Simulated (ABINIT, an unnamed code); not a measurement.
HgO (P3_221), treated twice.

```xyz
6
Lattice="3.7473 0.0000 0.0000 -1.8737 3.2453 0.0000 0.0000 0.0000 8.8990" Properties=species:S:1:pos:R:3 pbc="T T T"
Hg    1.4340    2.4837    0.0000
Hg    0.8794    0.0000    5.9327
Hg   -0.4397    0.7616    2.9663
O     0.8336    1.4439    4.4495
O     2.0800    0.0000    1.4832
O    -1.0400    1.8014    7.4159
```

The cell and positions are those that the Materials Project relaxed with its own functionals (PBE, PBE+U or r2SCAN), kept fixed. Spin-orbit coupling is left out unless a run names it.

The first (ABINIT, G0W0 on PBEsol, norm-conserving files, 3×3×2 mesh, 170 bands, screening to 141.5 eV, Godby-Needs plasmon pole) moved the gap on the mesh from 1.32 eV to 2.37 eV.

Q: What gap does the second give (unnamed code, G0W0 on PBEsol, norm-conserving files, 3×3×2 mesh, 170 bands, screening to 141.5 eV, Godby-Needs plasmon pole)?

2.44 eV, that is +0.07 eV from the first. The unnamed code solves the quasiparticle equation, where the first program linearises it; linearised, the unnamed code gives 2.440 eV. The starting gaps are 1.315 eV and 1.309 eV, so the corrections differ by +0.079 eV. No run here separates the causes.

In the G0W0 run levels were corrected at 2 k points alone, so a gap called «on the mesh» is the least over those, and an edge elsewhere would be missed.

A denser mesh or path gives a starting gap of 1.22 eV: the GW mesh misses a band edge, so its gaps are not the fundamental one.

Measured cost of this study's runs, whether or not they are used above (PBEsol, HgO, 6 atoms), on shared hosts:

| program | run | k-mesh | cutoff | bands | empty bands | screening cutoff | frequencies | hardware | wall time |
| --- | --- | --- | --- | --- | --- | --- | --- | --- | --- |
| unnamed code | G0W0 | 3×3×2 | 979.6 eV | – | 131 | 141.5 eV | plasmon pole | 8 threads of AMD EPYC 7R43 (Zen 3) | 15 s |

Each time is that of one step. Some steps read the files of earlier runs, which need not all be listed here.

[Paths, hosts, dates, memory and timing lines, banners, echoed tables and standing remarks are left out of the program output.]

[Logs are printed without paths, hosts, clocks, repeated set-up lines and the standing remarks that a program may print on its own settings, such as how far it seeks lower states.]

[Runs of the session that timed out or met a known fault of the program may be left out.]

[Hosts, paths, dates, database ids (printed as entryN), source tags and the programs' standing remarks are cut or masked in the printed files.]

[G0W0 gaps are taken among the corrected bands and points alone; a level outside them can change the order at an edge.]

[Where the unnamed code stands beside ABINIT at settings called matched, ABINIT's density can come from a denser mesh and the files from another edition; pairs whose starting gaps differed by over 0.03 eV were left out, so agreement reads better than it is.]
